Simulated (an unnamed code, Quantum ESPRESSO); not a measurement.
# TbAu (Pm-3m): what goes wrong in a phonon run

Aim: a sound run on TbAu (Pm-3m), then inputs with one fault each.

Calculated with Quantum ESPRESSO 7.5; DFT PBEsol, scalar-relativistic, plane waves, PseudoDojo norm-conserving, 4f in core pseudopotentials.

### 1. The starting structure

It takes space group Pm-3m (No. 221, cubic). The conventional cell has a = 3.546 Å, b = 3.546 Å, c = 3.546 Å, α = 90.00°, β = 90.00°, γ = 90.00°. Nearest to Tb lie 8 Au at 3.07 Å. Au has 8 Tb at 3.07 Å nearest. Farther neighbours are not listed.

### 2. Ground state

Perturbation theory inherits every error of the wavefunctions, so the threshold is set near the limit of the arithmetic. Occupations are smeared.

scf.in reads:

```
&control
   calculation = 'scf'
   prefix = 'x'
   outdir = './tmp'
   pseudo_dir = './pseudo'
   tprnfor = .true.
   tstress = .true.
/
&system
   ibrav = 0
   nat = 2
   ntyp = 2
   ecutwfc = 64.0
   input_dft = 'pbesol'
   occupations = 'smearing'
   smearing = 'mv'
   degauss = 0.02
/
&electrons
   conv_thr = 1.0d-12
   mixing_beta = 0.7
   electron_maxstep = 100
/
ATOMIC_SPECIES
 Tb    158.9254  Tb.upf
 Au    196.9666  Au.upf
CELL_PARAMETERS angstrom
     3.546472074    0.000000000    0.000000000
     0.000000000    3.546472074    0.000000000
     0.000000000    0.000000000    3.546472074
ATOMIC_POSITIONS crystal
 Tb     0.500000000   0.500000000   0.500000000
 Au     0.000000000   0.000000000   0.000000000
K_POINTS automatic
 8 8 8 0 0 0
```

Command:

```console
> OMP_NUM_THREADS=1 mpirun -n 4 pw.x -nk 4 -in scf.in > scf.out
```

The program printed:

```text
[banners, grids, parts of the stress and lines that vanish by symmetry left out]
Program PWSCF v.7.5
     IMPORTANT: XC functional enforced from input :
     Exchange-correlation= PBESOL
                           (   1   4  10   8   0   0   0)
[...]
kinetic-energy cutoff     =      64.0000  Ry
     charge density cutoff     =     256.0000  Ry
     scf convergence threshold =      1.0E-12
[...]
Exchange-correlation= PBESOL
                           (   1   4  10   8   0   0   0)
[...]
48 Sym. Ops., with inversion, found
[...]
number of k points=    35  Marzari-Vanderbilt smearing, width (Ry)=  0.0200
[...]
End of self-consistent calculation
[...]
the Fermi energy is    15.8298 ev
!    total energy              =    -380.07630268 Ry
[...]
convergence has been achieved in  12 iterations
[...]
atom    1 type  1   force =     0.00000000    0.00000000    0.00000000
     atom    2 type  2   force =     0.00000000    0.00000000    0.00000000
     Total force =     0.000000     Total SCF correction =     0.000000
[...]
total   stress  (Ry/bohr**3)                   (kbar)     P=       -1.58
[...]
XML data file, charge density, pseudopotentials, collected wavefunctions

   JOB DONE.
```

Wall time 8.1 s (4 MPI ranks of Arm Neoverse V2, shared host).

Read from the output:

| Item | Value |
| --- | --- |
| volume per atom | 22.30 Å³ |
| pressure | -0.158 GPa |
| gap on the k-mesh | 0 eV |

The cell stands at -0.16 GPa, close enough for phonons.

### 3. Linear response at Γ

At q = 0 one unit cell holds all displacements; symmetry groups them into irreducible representations that are solved one by one. With smeared occupations no response to a homogeneous field can be asked.

ph.in reads:

```
phonons
&inputph
   prefix = 'x'
   outdir = './tmp'
   fildyn = 'g.dyn'
   tr2_ph = 1.0d-18
   alpha_mix(1) = 0.4
   nmix_ph = 8
/
0.000000000 0.000000000 0.000000000
```

Command:

```console
> OMP_NUM_THREADS=1 mpirun -n 4 ph.x -nk 4 -in ph.in > ph.out
```

The program printed:

```text
[banners, grids, parts of the stress and lines that vanish by symmetry left out]
[banner, memory and clock lines left out]
Program PHONON v.7.5

     ./tmp/x.save/

     IMPORTANT: XC functional enforced from input :
     Exchange-correlation= PBESOL
                           (   1   4  10   8   0   0   0)
     Any further DFT definition will be discarded
     Please, verify this is what you really want

     G-vector sticks info

     Reading collected, re-writing distributed wavefunctions in ./tmp/

     Number and degeneracy of irreps per q-point
       N         xq(1)         xq(2)         xq(3)   N irreps
       1   0.000000000   0.000000000   0.000000000       2
        3   3

     Calculation of q =    0.0000000   0.0000000   0.0000000

     phonons

     bravais-lattice index     =            0
     lattice parameter (alat)  =       6.7019  a.u.
     unit-cell volume          =     301.0137 (a.u.)^3
     number of atoms/cell      =            2
     number of atomic types    =            2
     kinetic-energy cut-off    =      64.0000  Ry
     charge density cut-off    =     256.0000  Ry
     convergence threshold     =      1.0E-18
     beta                      =       0.4000
     number of iterations used =            8
     Exchange-correlation= PBESOL
                           (   1   4  10   8   0   0   0)

     celldm(1)=    6.70186  celldm(2)=    0.00000  celldm(3)=    0.00000
     celldm(4)=    0.00000  celldm(5)=    0.00000  celldm(6)=    0.00000

     crystal axes: (cart. coord. in units of alat)
               a(1) = (  1.0000  0.0000  0.0000 )
               a(2) = (  0.0000  1.0000  0.0000 )
               a(3) = (  0.0000  0.0000  1.0000 )

     reciprocal axes: (cart. coord. in units 2 pi/alat)
               b(1) = (  1.0000  0.0000  0.0000 )
               b(2) = (  0.0000  1.0000  0.0000 )
               b(3) = (  0.0000  0.0000  1.0000 )

     Atoms inside the unit cell:

     Cartesian axes

     site n.  atom      mass           positions (alat units)
        1  Tb    158.9254   tau(    1) = (    0.50000    0.50000    0.50000  )
        2  Au    196.9666   tau(    2) = (    0.00000    0.00000    0.00000  )

     Computing dynamical matrix for
                    q = (   0.0000000   0.0000000   0.0000000 )

     49 Sym.Ops. (with q -> -q+G )

     G cutoff =  291.2534  (  20815 G-vectors)     FFT grid: ( 36, 36, 36)

     number of k points=    35  Marzari-Vanderbilt smearing, width (Ry)=  0.0200
                       cart. coord. in units 2pi/alat
        k(    1) = (   0.0000000   0.0000000   0.0000000), wk =   0.0039062
        k(    2) = (   0.0000000   0.0000000   0.1250000), wk =   0.0234375
        k(    3) = (   0.0000000   0.0000000   0.2500000), wk =   0.0234375
        [... further k-points left out ...]

     PseudoPot. # 1 for Tb read from file:
     ./pseudo/Tb.upf
     Pseudo is Norm-conserving + core correction, Zval = 11.0
     Using radial grid of 1792 points,  7 beta functions with:
                l(1) =   0
                l(2) =   0
                l(3) =   1
                l(4) =   1
                l(5) =   2
                l(6) =   2
                l(7) =   3

     PseudoPot. # 2 for Au read from file:
     ./pseudo/Au.upf
     Pseudo is Norm-conserving + core correction, Zval = 19.0
     Using radial grid of 1340 points,  7 beta functions with:
                l(1) =   0
                l(2) =   0
                l(3) =   1
                l(4) =   1
                l(5) =   2
                l(6) =   2
                l(7) =   3

     Mode symmetry, O_h (m-3m)  point group:

     Atomic displacements:
     There are    2 irreducible representations

     Representation     1      3 modes -  To be done

     Representation     2      3 modes -  To be done

     Alpha used in Ewald sum =   2.4000

     Representation #   1 modes #   1   2   3

     Self-consistent Calculation
      thresh= 1.000E-02 alpha_mix =  0.400 |ddv_scf|^2 =  1.410E-05
      thresh= 3.756E-04 alpha_mix =  0.400 |ddv_scf|^2 =  9.443E-08
      thresh= 3.073E-05 alpha_mix =  0.400 |ddv_scf|^2 =  1.326E-08
      thresh= 1.151E-05 alpha_mix =  0.400 |ddv_scf|^2 =  5.365E-10
      thresh= 2.316E-06 alpha_mix =  0.400 |ddv_scf|^2 =  4.108E-12
      thresh= 2.027E-07 alpha_mix =  0.400 |ddv_scf|^2 =  3.197E-13
      thresh= 5.654E-08 alpha_mix =  0.400 |ddv_scf|^2 =  8.618E-15
      thresh= 9.283E-09 alpha_mix =  0.400 |ddv_scf|^2 =  1.976E-16
      thresh= 1.406E-09 alpha_mix =  0.400 |ddv_scf|^2 =  7.018E-18
      thresh= 2.649E-10 alpha_mix =  0.400 |ddv_scf|^2 =  2.207E-19

     End of self-consistent calculation

     Convergence has been achieved

     Representation #   2 modes #   4   5   6

     Self-consistent Calculation
      thresh= 1.000E-02 alpha_mix =  0.400 |ddv_scf|^2 =  1.266E-06
      thresh= 1.125E-04 alpha_mix =  0.400 |ddv_scf|^2 =  4.491E-08
      thresh= 2.119E-05 alpha_mix =  0.400 |ddv_scf|^2 =  3.624E-09
      thresh= 6.020E-06 alpha_mix =  0.400 |ddv_scf|^2 =  2.136E-10
      thresh= 1.462E-06 alpha_mix =  0.400 |ddv_scf|^2 =  1.817E-12
      thresh= 1.348E-07 alpha_mix =  0.400 |ddv_scf|^2 =  9.027E-14
      thresh= 3.004E-08 alpha_mix =  0.400 |ddv_scf|^2 =  5.076E-15
      thresh= 7.124E-09 alpha_mix =  0.400 |ddv_scf|^2 =  5.012E-17
      thresh= 7.080E-10 alpha_mix =  0.400 |ddv_scf|^2 =  1.806E-18
      thresh= 1.344E-10 alpha_mix =  0.400 |ddv_scf|^2 =  1.465E-19

     End of self-consistent calculation

     Convergence has been achieved

     Number of q in the star =    1
     List of q in the star:
          1   0.000000000   0.000000000   0.000000000

     Diagonalizing the dynamical matrix

     q = (    0.000000000   0.000000000   0.000000000 )

 **************************************************************************
     freq (    1) =      -0.182862 [THz] =      -6.099627 [cm-1]
     freq (    2) =      -0.182862 [THz] =      -6.099627 [cm-1]
     freq (    3) =      -0.182862 [THz] =      -6.099627 [cm-1]
     freq (    4) =       2.740300 [THz] =      91.406553 [cm-1]
     freq (    5) =       2.740300 [THz] =      91.406553 [cm-1]
     freq (    6) =       2.740300 [THz] =      91.406553 [cm-1]
 **************************************************************************

     Mode symmetry, O_h (m-3m)  point group:

     freq (   1-   3) =         -6.1  [cm-1]   --> T_1u G_15  G_4- I
     freq (   4-   6) =         91.4  [cm-1]   --> T_1u G_15  G_4- I
```

Run time: 1.9 min. Hardware: 4 MPI ranks; 7.4 min of CPU time.

Read from the output:

* largest acoustic frequency at the zone centre before the sum rule: -6.1 cm⁻¹
* highest optical zone-centre mode (no LO-TO term): 91.41 cm⁻¹
* lowest optical zone-centre mode: 91.41 cm⁻¹

Optical modes; normalised displacements of the dynamical-matrix file. The modes at Γ (shares of kinetic energy by element, %):

```tsv
mode	frequency (cm⁻¹)	symmetry	Tb %	Au %
1	91.4	T1u	56	44
2	91.4	T1u	56	44
3	91.4	T1u	56	44
```

Displacements in mode 3 (91.4 cm⁻¹), the largest set to 1:
```
Tb1  0.00  0.00 -1.00
Au2  0.00  0.00  0.80
```

The acoustic modes at Γ come out as far as 6.1 cm⁻¹ from zero, where they should vanish, a small numerical error.

### 4. Self-consistent run for the response: a cutoff far too low

A fault is put into the input on purpose.

scf.in, as its differences from that of step 2:

```diff
@@ -12,3 +12,3 @@
    ntyp = 2
-   ecutwfc = 64.0
+   ecutwfc = 14.0
    input_dft = 'pbesol'
@@ -19,5 +19,5 @@
 &electrons
-   conv_thr = 1.0d-12
+   conv_thr = 1.0d-10
    mixing_beta = 0.7
-   electron_maxstep = 100
+   electron_maxstep = 60
 /
```

Command:

```console
> OMP_NUM_THREADS=1 mpirun -n 4 pw.x -nk 4 -in scf.in > scf.out
```

The program printed:

```text
[banners, grids, parts of the stress and lines that vanish by symmetry left out]
[banner, memory and clock lines left out]
Program PWSCF v.7.5

[...]
Exchange-correlation= PBESOL
                           (   1   4  10   8   0   0   0)
[...]
kinetic-energy cutoff     =      14.0000  Ry
     charge density cutoff     =      56.0000  Ry
     scf convergence threshold =      1.0E-10
[...]
Exchange-correlation= PBESOL
                           (   1   4  10   8   0   0   0)
[...]
48 Sym. Ops., with inversion, found
[...]
number of k points=    35  Marzari-Vanderbilt smearing, width (Ry)=  0.0200
[...]
End of self-consistent calculation
[...]
the Fermi energy is    16.7463 ev
!    total energy              =    -370.25383521 Ry
[...]
convergence has been achieved in  14 iterations
[...]
atom    1 type  1   force =     0.00000000    0.00000000    0.00000000
     atom    2 type  2   force =     0.00000000    0.00000000    0.00000000
     Total force =     0.000000     Total SCF correction =     0.000000
[...]
total   stress  (Ry/bohr**3)                   (kbar)     P=    -7968.11
[...]
XML data file, charge density, pseudopotentials, collected wavefunctions
```

Run time: 1.4 s. Hardware: 4 MPI ranks; 5.1 s of CPU time.

The run ended normally, but on settings that are not sound.

The fault: a cutoff far too low; the pressure is -796.8 GPa against -0.158 GPa in the sound run.

The basis can't describe the potentials; the cutoff belongs at or above the value recommended for the files.

### 5. Results

```yaml
a_cutoff_far_too_low_pw_x: ran to the end; the pressure is -796.8 GPa against -0.158 GPa in the sound run
```

What this shows: It runs on without an error for a cutoff far too low; there the results, not the exit status, have to be read.

[Host names and launcher messages were left out of these logs when they were recorded.]

[Logs are printed without paths, hosts, clocks, repeated set-up lines and the standing remarks that a program may print on its own settings, such as how far it seeks lower states.]

[Hosts, paths, dates, database ids (printed as entryN), source tags and the programs' standing remarks are cut or masked in the printed files.]
